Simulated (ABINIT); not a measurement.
**RbCl (Pm-3m): G0W0 in ABINIT against the plane-wave cutoff**

Aim: move the plane-wave cutoff of a G0W0 run on RbCl (Pm-3m) over a wide range.

Main program and level: ABINIT 10.8.3; LDA and many-body steps on it, plane waves.

## (1) The structure

The structure is cubic, space group Pm-3m (No. 221). The conventional cell has a = 3.936 Å, b = 3.936 Å, c = 3.936 Å, α = 90.00°, β = 90.00°, γ = 90.00°. Rb has 8 Cl at 3.41 Å nearest. Nearest to Cl lie 8 Rb at 3.41 Å. Farther neighbours and most contacts between anions are not listed.

Structure file:

```cif
data_structure
_symmetry_space_group_name_H-M 'Pm-3m'
_symmetry_Int_Tables_number 221
_cell_length_a 3.9360
_cell_length_b 3.9360
_cell_length_c 3.9360
_cell_angle_alpha 90.000
_cell_angle_beta 90.000
_cell_angle_gamma 90.000
_cell_volume 60.98
loop_
_atom_site_label
_atom_site_type_symbol
_atom_site_symmetry_multiplicity
_atom_site_Wyckoff_symbol
_atom_site_fract_x
_atom_site_fract_y
_atom_site_fract_z
_atom_site_occupancy
Rb1 Rb 1 a 0.00000 0.00000 0.00000 1
Cl1 Cl 1 b 0.50000 0.50000 0.50000 1
```

The cell and positions are those that the Materials Project relaxed with its own functionals (PBE, PBE+U or r2SCAN), kept fixed. This is not the form that RbCl usually takes at ambient conditions.

## (2) Empty states on the mesh, 2×2×2 mesh, 115 bands

This step: ABINIT 10.8.3; DFT, LDA, plane waves, norm-conserving pseudopotentials.

The sums over transitions need many empty states on a uniform mesh; this step solves for them.

run.abi

```
acell 3*1.0 Angstrom
rprim 
  3.935970510000 0.000000000000 0.000000000000
  0.000000000000 3.935970510000 0.000000000000
  0.000000000000 0.000000000000 3.935970510000
ntypat 2
znucl 37 17
natom 2
typat 1 2
xred 
  0.000000000000 0.000000000000 0.000000000000
  0.500000000000 0.500000000000 0.500000000000
pp_dirpath "pseudos"
pseudos "Rb.upf, Cl.upf"
ecut 24
ngkpt 2 2 2
nshiftk 1
shiftk 0 0 0
kptopt 1
chksymbreak 0
irdden 1
istwfk *1
nband 115
prtvol 0
optdriver 6
gwr_task "HDIAGO"
paral_kgb 0
occopt 1
indata_prefix "in"
outdata_prefix "out"
tmpdata_prefix "tmp"
```

On the command line:

```console
$ OMP_NUM_THREADS=1 mpirun -n 4 abinit run.abi > log
```

Numbers of over 12 decimals in the logs are rounded to 6 here.

The log of the run:

```text
.Version 10.8.3 of ABINIT. v10.8.2 released Aug 2026.

 Symmetries : space group Pm -3 m (#221); Bravais cP (primitive cubic)
[... echo of the input left out ...]
== DATASET  1 ==================================================================
-   mpi_nproc: 4, omp_nthreads: 1 (-1 if OMP is not activated)

--- !DatasetInfo
iteration_state: {dtset: 1, }
dimensions: {natom: 2, nkpt: 4, mband: 115, nsppol: 1, nspinor: 1, nspden: 1, mpw: 2360, }
cutoff_energies: {ecut:  24.0, pawecutdg:  -1.0, }
[...]
Indirect band gap semiconductor
 Fundamental gap:     4.524 (eV)
   VBM:    -0.461 (eV) at k: [ 5.0000E-01,  5.0000E-01,  0.0000E+00]
   CBM:     4.063 (eV) at k: [ 0.0000E+00,  0.0000E+00,  0.0000E+00]
 Direct gap:         4.620 (eV) at k: [ 0.0000E+00,  0.0000E+00,  0.0000E+00]

== END DATASET(S) ==============================================================
================================================================================

 -outvars: echo values of variables after computation  --------
           etotal      0.0000000000E+00
            nband         115
             nkpt           4
          spgroup         221
 [... the other variables as echoed above ...]

 Calculation completed.
```

Elapsed: 9.9 s, on 4 MPI ranks of Arm Neoverse V2, shared host; peak memory 1.4 GiB.

This step gave:

* gap: 4.524 eV
* k of the valence top: 0.5, 0.5, 0
* k of the conduction bottom: 0, 0, 0
* least direct gap: 4.620 eV
* k points computed: 4
* lowest point of the top converged band, above the valence top: 73.7614 eV

On this mesh the gap is 4.524 eV.

The density comes from a self-consistent run that is not shown.

## (3) Empty states on the mesh, 2×2×2 mesh, 41 bands

run.abi: that of step 2 with these lines changed.

```diff
@@ -14,3 +14,3 @@
 pseudos "Rb.upf, Cl.upf"
-ecut 24
+ecut 14
 ngkpt 2 2 2
@@ -22,3 +22,3 @@
 istwfk *1
-nband 115
+nband 41
 prtvol 0
```

The log of the run:

```text
[banner, memory and clock lines left out]
.Version 10.8.3 of ABINIT. v10.8.2 released Aug 2026.

 Symmetries : space group Pm -3 m (#221); Bravais cP (primitive cubic)
[... echo of the input left out ...]
== DATASET  1 ==================================================================
-   mpi_nproc: 4, omp_nthreads: 1 (-1 if OMP is not activated)

--- !DatasetInfo
iteration_state: {dtset: 1, }
dimensions: {natom: 2, nkpt: 4, mband: 41, nsppol: 1, nspinor: 1, nspden: 1, mpw: 1064, }
cutoff_energies: {ecut:  14.0, pawecutdg:  -1.0, }
[...]
Integrated=    1.6000E+01

 === KS gaps after direct diagonalization ===
 Indirect band gap semiconductor
 Fundamental gap:     4.555 (eV)
   VBM:    -0.459 (eV) at k: [ 5.0000E-01,  5.0000E-01,  0.0000E+00]
   CBM:     4.096 (eV) at k: [ 0.0000E+00,  0.0000E+00,  0.0000E+00]
 Direct gap:         4.651 (eV) at k: [ 0.0000E+00,  0.0000E+00,  0.0000E+00]

== END DATASET(S) ==============================================================

 -outvars: echo values of variables after computation  --------
           etotal      0.0000000000E+00
            nband          41
             nkpt           4
          spgroup         221
 [... the other variables as echoed above ...]

 Calculation completed.
```

Wall time 2.8 s (4 MPI ranks); peak memory 0.12 GiB; 11 s of CPU time.

Numbers from this step:

| Property | Result |
| --- | --- |
| gap | 4.555 eV |
| k of the valence top | 0.5, 0.5, 0 |
| k of the conduction bottom | 0, 0, 0 |
| least direct gap | 4.651 eV |
| k points computed | 4 |
| lowest point of the top converged band, above the valence top | 27.85 eV |

On this mesh the gap is 4.555 eV.

## (4) Empty states on the mesh, 2×2×2 mesh, 37 bands

run.abi: that of step 3 with these lines changed.

```diff
@@ -14,3 +14,3 @@
 pseudos "Rb.upf, Cl.upf"
-ecut 14
+ecut 19
 ngkpt 2 2 2
@@ -20,10 +20,10 @@
 chksymbreak 0
+iscf -2
 irdden 1
 istwfk *1
-nband 41
+nband 37
+nbdbuf 4
+tolwfr 1e-09
+nstep 60
 prtvol 0
-optdriver 6
-gwr_task "HDIAGO"
-paral_kgb 0
-occopt 1
 indata_prefix "in"
```

The log of the run:

```text
.Version 10.8.3 of ABINIT. v10.8.2 released Aug 2026.

 Symmetries : space group Pm -3 m (#221); Bravais cP (primitive cubic)
[... echo of the input left out ...]
== DATASET  1 ==================================================================
-   mpi_nproc: 4, omp_nthreads: 1 (-1 if OMP is not activated)

--- !DatasetInfo
iteration_state: {dtset: 1, }
dimensions: {natom: 2, nkpt: 4, mband: 37, nsppol: 1, nspinor: 1, nspden: 1, mpw: 1654, }
cutoff_energies: {ecut:  19.0, pawecutdg:  -1.0, }
[...]
0.56388    0.56388    0.56388    0.61864    0.61864    0.61864    0.62023    0.62023
   0.62023    0.79815    0.87475    0.95781    0.95781    0.98591    0.98591    1.03579
   1.03579    1.03579    1.22902    1.22914    1.23156
 prteigrs : prtvol=0 or 1, do not print more k-points.

== END DATASET(S) ==============================================================
================================================================================

 -outvars: echo values of variables after computation  --------
            nband          37
             nkpt           4
          spgroup         221
 [... the other variables as echoed above ...]

 Calculation completed.
```

Wall time 2.9 s (4 MPI ranks); peak memory 0.07 GiB.

Numbers from this step:

```
gap                                                           : 4.524 eV
k of the valence top                                          : 0.5, 0.5, 0
k of the conduction bottom                                    : 0, 0, 0
least direct gap                                              : 4.620 eV
k points computed                                             : 4
lowest point of the top converged band, above the valence top : 27.71 eV
```

On this mesh the gap is 4.524 eV.

## (5) Empty states on the mesh, 2×2×2 mesh, 37 bands

run.abi: that of step 4 with these lines changed.

```diff
@@ -14,3 +14,3 @@
 pseudos "Rb.upf, Cl.upf"
-ecut 19
+ecut 30
 ngkpt 2 2 2
```

The log of the run:

```text
.Version 10.8.3 of ABINIT. v10.8.2 released Aug 2026.

 Symmetries : space group Pm -3 m (#221); Bravais cP (primitive cubic)
[... echo of the input left out ...]
== DATASET  1 ==================================================================
-   mpi_nproc: 4, omp_nthreads: 1 (-1 if OMP is not activated)

--- !DatasetInfo
iteration_state: {dtset: 1, }
dimensions: {natom: 2, nkpt: 4, mband: 37, nsppol: 1, nspinor: 1, nspden: 1, mpw: 3239, }
cutoff_energies: {ecut:  30.0, pawecutdg:  -1.0, }
[...]
0.56384    0.56384    0.56384    0.61827    0.61827    0.61827    0.62022    0.62022
   0.62022    0.79812    0.87473    0.95774    0.95774    0.98438    0.98438    1.03566
   1.03566    1.03566    1.22906    1.22940    1.23627
 prteigrs : prtvol=0 or 1, do not print more k-points.

== END DATASET(S) ==============================================================
================================================================================

 -outvars: echo values of variables after computation  --------
            nband          37
             nkpt           4
          spgroup         221
 [... the other variables as echoed above ...]

 Calculation completed.
```

Elapsed: 4.1 s, on 4 MPI ranks; peak memory 0.26 GiB; 16 s of CPU time.

This step gave:

```
gap                                                           : 4.524 eV
k of the valence top                                          : 0.5, 0.5, 0
k of the conduction bottom                                    : 0, 0, 0
least direct gap                                              : 4.621 eV
k points computed                                             : 4
lowest point of the top converged band, above the valence top : 27.69 eV
```

On this mesh the gap is 4.524 eV.

## (6) Screening, 2×2×2 mesh, 33 bands, screening to 106.1 eV

The RPA dielectric matrix is built and inverted for each q.

This step: RPA screening on LDA, plane waves, norm-conserving pseudopotentials.

run.abi: that of step 5 with these lines changed.

```diff
@@ -14,3 +14,3 @@
 pseudos "Rb.upf, Cl.upf"
-ecut 30
+ecut 14
 ngkpt 2 2 2
@@ -20,10 +20,11 @@
 chksymbreak 0
-iscf -2
-irdden 1
 istwfk *1
-nband 37
-nbdbuf 4
-tolwfr 1e-09
-nstep 60
-prtvol 0
+occopt 1
+irdwfk 1
+optdriver 3
+nband 33
+ecuteps 3.9
+inclvkb 2
+awtr 1
+symchi 1
 indata_prefix "in"
```

The log of the run:

```text
.Version 10.8.3 of ABINIT. v10.8.2 released Aug 2026.

 Symmetries : space group Pm -3 m (#221); Bravais cP (primitive cubic)
[... echo of the input left out ...]
== DATASET  1 ==================================================================
-   mpi_nproc: 4, omp_nthreads: 1 (-1 if OMP is not activated)

--- !DatasetInfo
iteration_state: {dtset: 1, }
dimensions: {natom: 2, nkpt: 4, mband: 33, nsppol: 1, nspinor: 1, nspden: 1, mpw: 1064, }
cutoff_energies: {ecut:  14.0, pawecutdg:  -1.0, }
electrons: {nelect:   1.60000000E+01, charge:   0.00000000E+00, occopt:   1.00000000E+00, tsmear:   1.00000000E-02, }

 SCREENING: Calculation of the susceptibility and dielectric matrices

 Based on a program developped by R.W. Godby, V. Olevano, G. Onida, and L. Reining.
 Incorporated in ABINIT by V. Olevano, G.-M. Rignanese, and M. Torrent.
.Using double precision arithmetic ; gwpc =  8

[... cell and pseudopotentials left out ...]
--------------------------------------------------------------------------------

 ==== K-mesh for the wavefunctions ====
 Number of points in the irreducible wedge :     4
[... list of points left out ...]
 Together with 48 symmetry operations and time-reversal symmetry
 yields     8 points in the full Brillouin Zone.

 ==== Q-mesh for the screening function ====
 Number of points in the irreducible wedge :     4
[... list of points left out ...]
 Together with 48 symmetry operations and time-reversal symmetry
 yields     8 points in the full Brillouin Zone.

 setmesh: FFT mesh size selected  =    20x   20x   20
          total number of points  =         8000

 vcoul_init : cutoff-mode = AUXILIARY_FUNCTION
 q-points for optical limit:   1
     1)      0.000010    0.000020    0.000030

- screening: taking advantage of time-reversal symmetry
- Maximum band index for partially occupied states nbvw = 8
- Remaining bands to be divided among processors   nbcw = 25
- Number of bands treated by each node ~6

 Number of electrons calculated from density =   16.0000; Expected =   16.0000
 average of density, n =  0.038884
 r_s =    1.8311
 omega_plasma =   19.0213 [eV]

 calculating chi0 at frequencies [eV] :
  1    0.000000E+00    0.000000E+00
  2    0.000000E+00    1.902127E+01

--------------------------------------------------------------------------------
  q-point number  1        q = ( 0.000000, 0.000000, 0.000000) [r.l.u.]
--------------------------------------------------------------------------------
[... chi0 elements left out ...]
 For q-point:  0.000010 0.000020 0.000030
  dielectric constant =   3.1104
  dielectric constant without local fields =   3.5967

  Average fulfillment of the sum rule on Im[epsilon] for q-point    1 :     47.61  [%]
[... wings left out ...]
  q-point number  2        q = ( 0.500000, 0.000000, 0.000000) [r.l.u.]
--------------------------------------------------------------------------------
[... chi0 elements left out ...]
  Average fulfillment of the sum rule on Im[epsilon] for q-point    2 :     64.20  [%]

 [... 2 further q-points ...]
```

The job ended after 2 s (4 MPI ranks; peak memory 0.08 GiB).

This step gave:

* ε∞ with local fields, on this mesh, along the program's q direction: 3.110
* the same without local fields: 3.597
* plasma frequency: 19.02 eV
* plane waves in the screening matrix: 147

Local fields lower ε∞ by 14 %. On a Γ-centred mesh this coarse the value itself is usually too large, while a short band sum pulls it down.

## (7) 14 Ha

This step: G0W0 on LDA, plane waves, norm-conserving pseudopotentials.

run.abi: that of step 6 with these lines changed.

```diff
@@ -23,8 +23,17 @@
 irdwfk 1
-optdriver 3
+optdriver 4
 nband 33
+gwcalctyp 0
+ecutsigx 14
+symsigma 1
+nkptgw 2
+kptgw 
+  0.5000000000 0.5000000000 0.0000000000
+  0.0000000000 0.0000000000 0.0000000000
+bdgw 
+  6 10
+  6 11
 ecuteps 3.9
-inclvkb 2
-awtr 1
-symchi 1
+irdscr 1
+ppmodel 1
 indata_prefix "in"
```

The log of the run:

```text
.Version 10.8.3 of ABINIT. v10.8.2 released Aug 2026.

 Symmetries : space group Pm -3 m (#221); Bravais cP (primitive cubic)
[... echo of the input left out ...]
== DATASET  1 ==================================================================
-   mpi_nproc: 4, omp_nthreads: 1 (-1 if OMP is not activated)

--- !DatasetInfo
iteration_state: {dtset: 1, }
dimensions: {natom: 2, nkpt: 4, mband: 33, nsppol: 1, nspinor: 1, nspden: 1, mpw: 1064, }
cutoff_energies: {ecut:  14.0, pawecutdg:  -1.0, }
electrons: {nelect:   1.60000000E+01, charge:   0.00000000E+00, occopt:   1.00000000E+00, tsmear:   1.00000000E-02, }

 SIGMA: Calculation of the GW corrections

 Based on a program developped by R.W. Godby, V. Olevano, G. Onida, and L. Reining.
 Incorporated in ABINIT by V. Olevano, G.-M. Rignanese, and M. Torrent.
.Using double precision arithmetic ; gwpc =  8

[... cell and pseudopotentials left out ...]
--------------------------------------------------------------------------------

 ==== K-mesh for the wavefunctions ====
 Number of points in the irreducible wedge :     4
[... list of points left out ...]
 Together with 48 symmetry operations and time-reversal symmetry
 yields     8 points in the full Brillouin Zone.

 ==== Q-mesh for screening function ====
 Number of points in the irreducible wedge :     4
[... list of points left out ...]
 Together with 48 symmetry operations and time-reversal symmetry
 yields     8 points in the full Brillouin Zone.

 vcoul_init : cutoff-mode = AUXILIARY_FUNCTION
 q-points for optical limit:   1
     1)      0.000010    0.000020    0.000030
 setmesh: FFT mesh size selected  =    25x   25x   25
          total number of points  =        15625

 Number of electrons calculated from density =   16.0000; Expected =   16.0000
 average of density, n =  0.038884
 r_s =    1.8311
 omega_plasma =   19.0213 [eV]

 === KS Band Gaps ===
  >>>> For spin  1
   Minimum direct gap =   4.6513 [eV], located at k-point      :   0.0000  0.0000  0.0000
   Fundamental gap    =   4.5547 [eV], Top of valence bands at :   0.5000  0.5000  0.0000
                                       Bottom of conduction at :   0.0000  0.0000  0.0000
 SIGMA fundamental parameters:
 PLASMON POLE MODEL  1
 number of plane-waves for SigmaX                 1021
 number of plane-waves for SigmaC and W            147
 number of plane-waves for wavefunctions          1021
 number of bands                                    33
 number of independent spin polarizations            1
 number of spinorial components                      1
 number of k-points in IBZ                           4
 number of q-points in IBZ                           4
 number of symmetry operations                      48
 number of k-points in BZ                            8
 number of q-points in BZ                            8
 number of frequencies for dSigma/dE                 9
 frequency step for dSigma/dE [eV]                0.25
 number of omega for Sigma on real axis              0
 max omega for Sigma on real axis  [eV]           0.00
 zcut for avoiding poles [eV]                     0.10

 EPSILON^-1 parameters (SCR file):
 dimension of the eps^-1 matrix on file            147
 dimension of the eps^-1 matrix used               147
 number of plane-waves for wavefunctions          1021
 number of bands                                    33
 number of q-points in IBZ                           4
 number of frequencies                               2
 number of real frequencies                          1
 number of imag frequencies                          1

 matrix elements of self-energy operator (all in [eV])

 Perturbative Calculation

--- !SelfEnergy_ee
iteration_state: {dtset: 1, }
kpoint     : [   0.500,    0.500,    0.000, ]
spin       : 1
KS_gap     :    5.855
QP_gap     :    8.775
Delta_QP_KS:    2.921
data: !SigmaeeData |
     Band     E0 <VxcDFT>   SigX SigC(E0)      Z dSigC/dE  Sig(E)    E-E0       E
        6  -1.322 -13.401 -17.757   2.879   0.803  -0.245 -14.588  -1.187  -2.509
        7  -1.322 -13.401 -17.757   2.879   0.803  -0.245 -14.588  -1.187  -2.509
        8  -0.459 -14.124 -18.517   2.971   0.804  -0.244 -15.267  -1.143  -1.602
        9   5.396  -8.180  -3.315  -2.801   0.861  -0.161  -6.402   1.778   7.173
       10   6.195  -8.824  -3.834  -2.755   0.860  -0.162  -6.901   1.923   8.118

--- !SelfEnergy_ee
iteration_state: {dtset: 1, }
kpoint     : [   0.000,    0.000,    0.000, ]
spin       : 1
KS_gap     :    4.651
QP_gap     :    7.388
Delta_QP_KS:    2.736
data: !SigmaeeData |
     Band     E0 <VxcDFT>   SigX SigC(E0)      Z dSigC/dE  Sig(E)    E-E0       E
        6  -0.556 -14.059 -18.423   2.951   0.805  -0.243 -15.197  -1.138  -1.693
        7  -0.556 -14.059 -18.423   2.951   0.805  -0.243 -15.197  -1.138  -1.693
        8  -0.556 -14.059 -18.423   2.951   0.805  -0.243 -15.197  -1.138  -1.693
        9   4.096  -8.419  -3.582  -2.975   0.859  -0.164  -6.821   1.599   5.694
       10   5.474  -8.180  -3.334  -2.710   0.862  -0.160  -6.339   1.842   7.316
       11   5.474  -8.180  -3.334  -2.710   0.862  -0.160  -6.339   1.842   7.316

== END DATASET(S) ==============================================================
================================================================================

 -outvars: echo values of variables after computation  --------
           etotal      0.0000000000E+00
            nband          33
             nkpt           4
          spgroup         221
 [... the other variables as echoed above ...]

 Calculation completed.
```

Run time: 2.2 s. Hardware: 4 MPI ranks; peak memory 0.09 GiB.

Numbers from this step:

```yaml
g0w0_gap_on_the_points_computed: 7.296 eV
starting_gap_on_the_mesh: 4.555 eV
k_of_the_valence_top: 0.5, 0.5, 0
k_of_the_conduction_bottom: 0, 0, 0
z_at_the_valence_top: 0.804
z_at_the_conduction_bottom: 0.859
least_direct_g0w0_gap_on_the_computed_points: 7.387 eV
```

(Part 1 of 2 ends here.)

[Paths, hosts, dates, memory and timing lines, banners, echoed tables and standing remarks are left out of the program output.]

[Logs are printed without paths, hosts, clocks, repeated set-up lines and the standing remarks that a program may print on its own settings, such as how far it seeks lower states.]

[Runs of the session that timed out or met a known fault of the program may be left out.]

[Hosts, paths, dates, database ids (printed as entryN), source tags and the programs' standing remarks are cut or masked in the printed files.]

[G0W0 gaps are taken among the corrected bands and points alone; a level outside them can change the order at an edge.]

[Where the unnamed code stands beside ABINIT at settings called matched, ABINIT's density can come from a denser mesh and the files from another edition; pairs whose starting gaps differed by over 0.03 eV were left out, so agreement reads better than it is.]
